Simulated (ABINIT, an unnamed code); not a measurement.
# Iridium (Fm-3m): phonons and their coupling to the electrons, part 3 of 6

Wanted: the coupling constant λ of Iridium (Fm-3m) at ambient pressure.

ABINIT 10.8.3; DFT PBE, scalar-relativistic, plane waves, PseudoDojo norm-conserving pseudopotentials.

So far. Step 3 (Relaxing the cell and atoms): The volume changes by +2.9 % in this run and stands +2.9 % from the first cell. Step 4 (Self-consistent run for the response): The cell stands at -0.87 GPa: the relaxation ran with a smoothed and higher cutoff, and the difference is a stress of the finite basis. The relaxed cell has a = 3.867 Å (conventional setting).

The database entry behind the starting cell differs from later determinations by our own check (0.1 to 0.3 % short, probably kX units), so it need not match the best structure at ambient conditions.

### 7. Interpolated phonon bands

anaddb transforms the dynamical matrices to force constants and back along the path; points of the mesh come back as solved, but for the sum rule and, in polar crystals, the LO-TO term at Γ; the rest is interpolation.

The input, anaddb.abi:

```
ddb_filepath "all_DDB"
output_file "anaddb.abo"
outdata_prefix "anaddb"
ifcflag 1
ngqpt 6 6 6
nqshft 1
q1shft 0.0 0.0 0.0
asr 1
chneut 0
dipdip 0
dipquad 0
quadquad 0
enunit 0
eivec 0
nph1l 62
qph1l 
    0.0 0.0 0.0 1.0
    0.05 0.0 0.05 1.0
    0.1 0.0 0.1 1.0
    0.15 0.0 0.15 1.0
    0.2 0.0 0.2 1.0
    0.25 0.0 0.25 1.0
    0.3 0.0 0.3 1.0
    0.35 0.0 0.35 1.0
    0.4 0.0 0.4 1.0
    0.45 0.0 0.45 1.0
    0.5 0.0 0.5 1.0
    0.5125 0.025 0.5125 1.0
    0.525 0.05 0.525 1.0
    0.5375 0.075 0.5375 1.0
    0.55 0.1 0.55 1.0
    0.5625 0.125 0.5625 1.0
    0.575 0.15 0.575 1.0
    0.5875 0.175 0.5875 1.0
    0.6 0.2 0.6 1.0
    0.6125 0.225 0.6125 1.0
    0.625 0.25 0.625 1.0
    0.375 0.375 0.75 1.0
    0.3375 0.3375 0.675 1.0
    0.3 0.3 0.6 1.0
    0.2625 0.2625 0.525 1.0
    0.225 0.225 0.45 1.0
    0.1875 0.1875 0.375 1.0
    0.15 0.15 0.3 1.0
    0.1125 0.1125 0.225 1.0
    0.075 0.075 0.15 1.0
    0.0375 0.0375 0.075 1.0
    0.0 0.0 0.0 1.0
    0.05 0.05 0.05 1.0
    0.1 0.1 0.1 1.0
    0.15 0.15 0.15 1.0
    0.2 0.2 0.2 1.0
    0.25 0.25 0.25 1.0
    0.3 0.3 0.3 1.0
    0.35 0.35 0.35 1.0
    0.4 0.4 0.4 1.0
    0.45 0.45 0.45 1.0
    0.5 0.5 0.5 1.0
    0.5 0.475 0.525 1.0
    0.5 0.45 0.55 1.0
    0.5 0.425 0.575 1.0
    0.5 0.4 0.6 1.0
    0.5 0.375 0.625 1.0
    0.5 0.35 0.65 1.0
    0.5 0.325 0.675 1.0
    0.5 0.3 0.7 1.0
    0.5 0.275 0.725 1.0
    0.5 0.25 0.75 1.0
    0.5 0.225 0.725 1.0
    0.5 0.2 0.7 1.0
    0.5 0.175 0.675 1.0
    0.5 0.15 0.65 1.0
    0.5 0.125 0.625 1.0
    0.5 0.1 0.6 1.0
    0.5 0.075 0.575 1.0
    0.5 0.05 0.55 1.0
    0.5 0.025 0.525 1.0
    0.5 0.0 0.5 1.0
```

The input, mrgddb.in:

```
all_DDB
merged
16
dfpt_gammao_DDB
dfpt_qo_DS1_DDB
dfpt_qo_DS2_DDB
dfpt_qo_DS3_DDB
dfpt_qo_DS4_DDB
dfpt_qo_DS5_DDB
dfpt_qo_DS6_DDB
dfpt_qo_DS7_DDB
dfpt_qo_DS8_DDB
dfpt_qo_DS9_DDB
dfpt_qo_DS10_DDB
dfpt_qo_DS11_DDB
dfpt_qo_DS12_DDB
dfpt_qo_DS13_DDB
dfpt_qo_DS14_DDB
dfpt_qo_DS15_DDB
```

The run is started by

```console
> mrgddb < mrgddb.in > mrgddb.log
> OMP_NUM_THREADS=1 anaddb anaddb.abi > anaddb.log
```

Numbers of over 12 decimals in the logs are rounded to 6 here.

anaddb.abo, the main output file:

```text
[banners, grids, parts of the stress and lines that vanish by symmetry left out]
-outvars_anaddb: echo values of input variables ----------------------

 Flags :
[...]
Phonon wavevector (reduced coordinates) :  0.00000  0.00000  0.00000
 Phonon energies in Hartree :
[...]
Phonon frequencies in cm-1    :
-  0.000000E+00  0.000000E+00  0.000000E+00
[...]
Phonon wavevector (reduced coordinates) :  0.05000  0.00000  0.05000
 Phonon energies in Hartree :
[...]
Phonon frequencies in cm-1    :
-  3.098655E+01  3.098655E+01  4.644011E+01
[...]
Phonon wavevector (reduced coordinates) :  0.10000  0.00000  0.10000
 Phonon energies in Hartree :
[...]
Phonon frequencies in cm-1    :
-  5.862858E+01  5.862858E+01  8.934146E+01
[...]
Phonon wavevector (reduced coordinates) :  0.15000  0.00000  0.15000
 Phonon energies in Hartree :
[...]
Phonon frequencies in cm-1    :
-  8.087102E+01  8.087102E+01  1.255410E+02
[...]
Phonon wavevector (reduced coordinates) :  0.20000  0.00000  0.20000
 Phonon energies in Hartree :
[...]
Phonon frequencies in cm-1    :
-  9.770392E+01  9.770392E+01  1.529774E+02
  Phonon wavevector (reduced coordinates) :  0.25000  0.00000  0.25000
 Phonon energies in Hartree :
[...]
Phonon frequencies in cm-1    :
-  1.107676E+02  1.107676E+02  1.714096E+02
  Phonon wavevector (reduced coordinates) :  0.30000  0.00000  0.30000
 Phonon energies in Hartree :
[...]
Phonon frequencies in cm-1    :
-  1.217219E+02  1.217219E+02  1.823465E+02
  Phonon wavevector (reduced coordinates) :  0.35000  0.00000  0.35000
 Phonon energies in Hartree :
[...]
Phonon frequencies in cm-1    :
-  1.307808E+02  1.307808E+02  1.880335E+02
  Phonon wavevector (reduced coordinates) :  0.40000  0.00000  0.40000
 Phonon energies in Hartree :
[...]
Phonon frequencies in cm-1    :
-  1.371122E+02  1.371122E+02  1.904364E+02
  Phonon wavevector (reduced coordinates) :  0.45000  0.00000  0.45000
 Phonon energies in Hartree :
[...]
Phonon frequencies in cm-1    :
-  1.404036E+02  1.404036E+02  1.910641E+02
  Phonon wavevector (reduced coordinates) :  0.50000  0.00000  0.50000
 Phonon energies in Hartree :
[...]
Phonon frequencies in cm-1    :
-  1.413307E+02  1.413307E+02  1.911039E+02
  Phonon wavevector (reduced coordinates) :  0.51250  0.02500  0.51250
 Phonon energies in Hartree :
[...]
Phonon frequencies in cm-1    :
-  1.411072E+02  1.420570E+02  1.907851E+02
  Phonon wavevector (reduced coordinates) :  0.52500  0.05000  0.52500
 Phonon energies in Hartree :
[...]
Phonon frequencies in cm-1    :
-  1.404473E+02  1.440946E+02  1.898319E+02
  Phonon wavevector (reduced coordinates) :  0.53750  0.07500  0.53750
 Phonon energies in Hartree :
[...]
Phonon frequencies in cm-1    :
-  1.393822E+02  1.470625E+02  1.882554E+02
[...]
Phonon wavevector (reduced coordinates) :  0.50000  0.17500  0.67500
 Phonon energies in Hartree :
[...]
Phonon frequencies in cm-1    :
-  1.538692E+02  1.596976E+02  1.729859E+02
  Phonon wavevector (reduced coordinates) :  0.50000  0.15000  0.65000
 Phonon energies in Hartree :
[...]
Phonon frequencies in cm-1    :
-  1.519312E+02  1.564269E+02  1.758404E+02
  Phonon wavevector (reduced coordinates) :  0.50000  0.12500  0.62500
 Phonon energies in Hartree :
[...]
Phonon frequencies in cm-1    :
-  1.496605E+02  1.528818E+02  1.791300E+02
  Phonon wavevector (reduced coordinates) :  0.50000  0.10000  0.60000
 Phonon energies in Hartree :
[...]
Phonon frequencies in cm-1    :
-  1.472535E+02  1.493389E+02  1.826137E+02
  Phonon wavevector (reduced coordinates) :  0.50000  0.07500  0.57500
 Phonon energies in Hartree :
[...]
Phonon frequencies in cm-1    :
-  1.449578E+02  1.461242E+02  1.859271E+02
  Phonon wavevector (reduced coordinates) :  0.50000  0.05000  0.55000
 Phonon energies in Hartree :
[...]
Phonon frequencies in cm-1    :
-  1.430469E+02  1.435575E+02  1.886663E+02
  Phonon wavevector (reduced coordinates) :  0.50000  0.02500  0.52500
 Phonon energies in Hartree :
[...]
Phonon frequencies in cm-1    :
-  1.417766E+02  1.419023E+02  1.904730E+02
  Phonon wavevector (reduced coordinates) :  0.50000  0.00000  0.50000
 Phonon energies in Hartree :
[...]
Phonon frequencies in cm-1    :
-  1.413307E+02  1.413307E+02  1.911039E+02
-
```

Numbers from this step:

```
lowest frequency on the path : 0 cm⁻¹
```

Anaddb. The phonon branches at the labelled points (cm⁻¹):

| point | branch 1 | branch 2 | branch 3 |
| --- | --- | --- | --- |
| Γ | 0 | 0 | 0 |
| halfway | 111 | 111 | 171 |
| X | 141 | 141 | 191 |
| halfway | 136 | 154 | 183 |
| U | 127 | 159 | 164 |
| jump to K | 127 | 159 | 164 |
| halfway | 113 | 129 | 170 |
| Γ | 0 | 0 | 0 |
| halfway | 85 | 85 | 164 |
| L | 114 | 114 | 194 |
| halfway | 140 | 140 | 175 |
| W | 157 | 167 | 167 |
| halfway | 150 | 153 | 179 |
| X | 141 | 141 | 191 |

The phonon branches as a text plot (rows in cm⁻¹):

```
    189 |        ******                       *******          **
    181 |       *      *     ***                     *        *
    173 |      *        *       *            *        **    **
    165 |                ** *               *           ****
    157 |              *****                             *****
    149 |    **            **    *                     **    **
    141 |         *****      ***           *          **       **
    133 |        *     **                           **
    125 |   *   *        ****** * **               **
    117 |                      ***        *      ***
    109 |      *                               **
    101 |    **                  *            *
     93 |  *                      ***        *
     85 |   *                            *  *
     77 |                         **       *
     69 |
     60 |  *                        *     *
     52 |                           **
     44 | *                             **
     36 |                            *
     28 | *                          *  *
     20 |
     12 |
      4 |*                            **
         Γ           X  U|K            Γ         L        W     X
```

All branches are real along the path.

### 8. Density of states

Sums over the zone need many more wavevectors than were solved, so the interpolation is sampled on a dense mesh.

The input, anaddb.abi:

```
ddb_filepath "all_DDB"
output_file "anaddb.abo"
outdata_prefix "anaddb"
ifcflag 1
ngqpt 6 6 6
nqshft 1
q1shft 0.0 0.0 0.0
asr 1
chneut 0
dipdip 0
dipquad 0
quadquad 0
prtdos 2
ng2qpt 20 20 20
dosdeltae 4.5563e-06
ntemper 11
temperinc 100.0
tempermin 0.0
```

The run is started by

```console
> OMP_NUM_THREADS=1 anaddb anaddb.abi > anaddb.log
```

anaddb.abo, the main output file:

```text
-outvars_anaddb: echo values of input variables ----------------------

 Flags :
     ifcflag         1
 Miscellaneous information :
         asr         1
      chneut         0
 Interatomic Force Constants Inputs :
      dipdip         0
     dipquad         0
    quadquad         0
      ifcana         0
      ifcout         0
 Description of grid 1 :
        brav         1
       ngqpt         6         6         6
      nqshft         1
      q1shft
                     0.00000000E+00  0.00000000E+00  0.00000000E+00
 Phonon DOS information :
   dosdeltae  4.55630000E-06
    dossmear  4.55633525E-06
 Description of grid 2 (Fourier interp. or BZ sampling):
      ng2qpt        20        20        20
      ngrids         4
      q2shft         0.00000000E+00  0.00000000E+00  0.00000000E+00

================================================================================

 read the DDB information and perform some checks

  ==== Info on the Cryst% object ====
 Real(R)+Recip(G) space primitive vectors, cartesian coordinates (Bohr,Bohr^-1):
 R(1)=  0.0000000  3.6542288  3.6542288  G(1)= -0.1368278  0.1368278  0.1368278
 R(2)=  3.6542288  0.0000000  3.6542288  G(2)=  0.1368278 -0.1368278  0.1368278
 R(3)=  3.6542288  3.6542288  0.0000000  G(3)=  0.1368278  0.1368278 -0.1368278
 Unit cell volume ucvol=  9.7592670E+01 bohr^3
 Angles (23,13,12)=  6.00000000E+01  6.00000000E+01  6.00000000E+01 degrees
 Time-reversal symmetry is present
 Reduced atomic positions [iatom, xred, symbol]:
    1)    0.0000000  0.0000000  0.0000000  Ir

 DDB file with 16 blocks has been read.

================================================================================

 Calculation of the interatomic forces

       Homogeneous q point set in the B.Z.
 Grid q points  :      216
 greater than 80, so only write 20 of them
  1)   0.00000000E+00  0.00000000E+00  0.00000000E+00
  2)   1.66666667E-01  0.00000000E+00  0.00000000E+00
  3)   3.33333333E-01  0.00000000E+00  0.00000000E+00
  4)   5.00000000E-01  0.00000000E+00  0.00000000E+00
  5)  -3.33333333E-01  0.00000000E+00  0.00000000E+00
  6)  -1.66666667E-01  0.00000000E+00  0.00000000E+00
  7)   0.00000000E+00  1.66666667E-01  0.00000000E+00
  8)   1.66666667E-01  1.66666667E-01  0.00000000E+00
  9)   3.33333333E-01  1.66666667E-01  0.00000000E+00
 10)   5.00000000E-01  1.66666667E-01  0.00000000E+00
 11)  -3.33333333E-01  1.66666667E-01  0.00000000E+00
 12)  -1.66666667E-01  1.66666667E-01  0.00000000E+00
 13)   0.00000000E+00  3.33333333E-01  0.00000000E+00
 14)   1.66666667E-01  3.33333333E-01  0.00000000E+00
 15)   3.33333333E-01  3.33333333E-01  0.00000000E+00
 16)   5.00000000E-01  3.33333333E-01  0.00000000E+00
 17)  -3.33333333E-01  3.33333333E-01  0.00000000E+00
 18)  -1.66666667E-01  3.33333333E-01  0.00000000E+00
 19)   0.00000000E+00  5.00000000E-01  0.00000000E+00
 20)   1.66666667E-01  5.00000000E-01  0.00000000E+00

 The interatomic forces have been obtained

================================================================================

 Calculation of phonon density of states

 Average speed of sound partial sums:     0.1650154458E-02 (at units)
-                                   =           3.6100 [km/s]

 Debye frequency from partial sums:     0.1397019687E-02 (Ha)
-                                 =     0.9191947971E+01 (THz)
-Debye temperature from partial sums:     0.4411439263E+03 (K)

 Average speed of sound:     0.2017707309E-02 (at units)
-                      =           4.4141 [km/s]

 Debye frequency from DOS:     0.1708189691E-02 (Ha)
-                        =     0.1123934824E+02 (THz)
-Debye temperature from DOS:     0.5394036419E+03 (K)

-
```

Read from the output:

```
share of modes beyond 3i cm⁻¹ on the dense interpolated mesh : 0
zero-point energy per atom                                   : 26.93 meV
heat capacity at 300 K                                       : 23.93 J/(mol atoms K)
vibrational entropy at 300 K                                 : 35.10 J/(mol atoms K)
```

Tetrahedra. The phonon density of states by wavenumber; read off at these points:

wavenumber (cm⁻¹), phonon density of states (1/cm⁻¹/cell) and a bar:
```
        0     0.0000 
       10     0.0000 
       20     0.0001 
       30     0.0002 
       40     0.0004 
       50     0.0008 
       60     0.0013 #
       70     0.0021 #
       80     0.0034 ##
       90     0.0056 ###
      100     0.0089 #####
      110     0.0146 ########
      120     0.0258 ###############
      130     0.0400 ######################
      140     0.0472 ##########################
      150     0.0417 #######################
      160     0.0119 #######
      170     0.0277 ################
      180     0.0534 ##############################
      190     0.0128 #######
      200     0.0000
```

Harmonic thermodynamic functions per atom, summed over the density of states scaled to three modes an atom; melting is ignored. Thermodynamic functions:

| T (K) | F_vib (meV/atom) | S (J/mol-atom/K) | C_V (J/mol-atom/K) |
| --- | --- | --- | --- |
| 0 | 26.93 | 0 | 0 |
| 50 | 26.62 | 2.567 | 7.38 |
| 100 | 23.06 | 11.35 | 17.53 |
| 200 | 3.36 | 25.61 | 22.75 |
| 300 | -28.39 | 35.1 | 23.93 |
| 400 | -68.54 | 42.06 | 24.37 |
| 500 | -115.1 | 47.52 | 24.57 |
| 600 | -166.7 | 52.01 | 24.68 |
| 700 | -222.6 | 55.82 | 24.75 |
| 800 | -282.2 | 59.13 | 24.8 |
| 900 | -345.1 | 62.05 | 24.83 |
| 1000 | -410.8 | 64.67 | 24.85 |

At 300 K the heat capacity has reached 96 % of the Dulong-Petit value.

### 9. Levels on a dense mesh

The coupling is a sum over pairs of states at the Fermi level and needs a much denser mesh than the density does.

The input, nscf.abi:

```
# bands on a dense mesh
iscf -2
getden_filepath "gso_DEN"
tolwfr 1.0d-16
nbdbuf 2
prtwf 1

# basis, mesh and filling
ecut 30.0
ngkpt 24 24 24
nshiftk 1
shiftk 0.0 0.0 0.0
istwfk *1
occopt 7
tsmear 0.01
nband 15
nstep 100
diemac 1000000.0
prtebands 0
prtgsr 0

# cell and atoms
acell 3*1.0 Angstrom
rprim 
    0.0 1.933734599 1.933734599
    1.933734599 0.0 1.933734599
    1.933734599 1.933734599 0.0
ntypat 1
znucl 77
natom 1
typat 1
xred 
    0.0 0.0 0.0
pp_dirpath "./pseudo"
pseudos "Ir.upf"
```

The run is started by

```console
> OMP_NUM_THREADS=1 mpirun -n 16 abinit nscf.abi > nscf.log
```

nscf.abo, the main output file:

```text
[banners, grids, parts of the stress and lines that vanish by symmetry left out]
- input  file    -> nscf.abi
- output file    -> nscf.abo
- root for input  files -> nscfi
[...]
Symmetries : space group Fm -3 m (#225); Bravais cF (face-center cubic)
[...]
mpw =         785          nfft =       19683          nkpt =         413
[...]
== DATASET  1 ==================================================================
[...]
cutoff_energies: {ecut:  30.0, pawecutdg:  -1.0, }
[...]
-outvars: echo values of variables after computation
            acell      1.8897261259E+00  1.8897261259E+00  1.8897261259E+00 Bohr
================================================================================
```

(Continued in part 4 of 6.)

[Host names and launcher messages were left out of these logs when they were recorded.]

[Logs are printed without paths, hosts, clocks, repeated set-up lines and the standing remarks that a program may print on its own settings, such as how far it seeks lower states.]

[Hosts, paths, dates, database ids (printed as entryN), source tags and the programs' standing remarks are cut or masked in the printed files.]
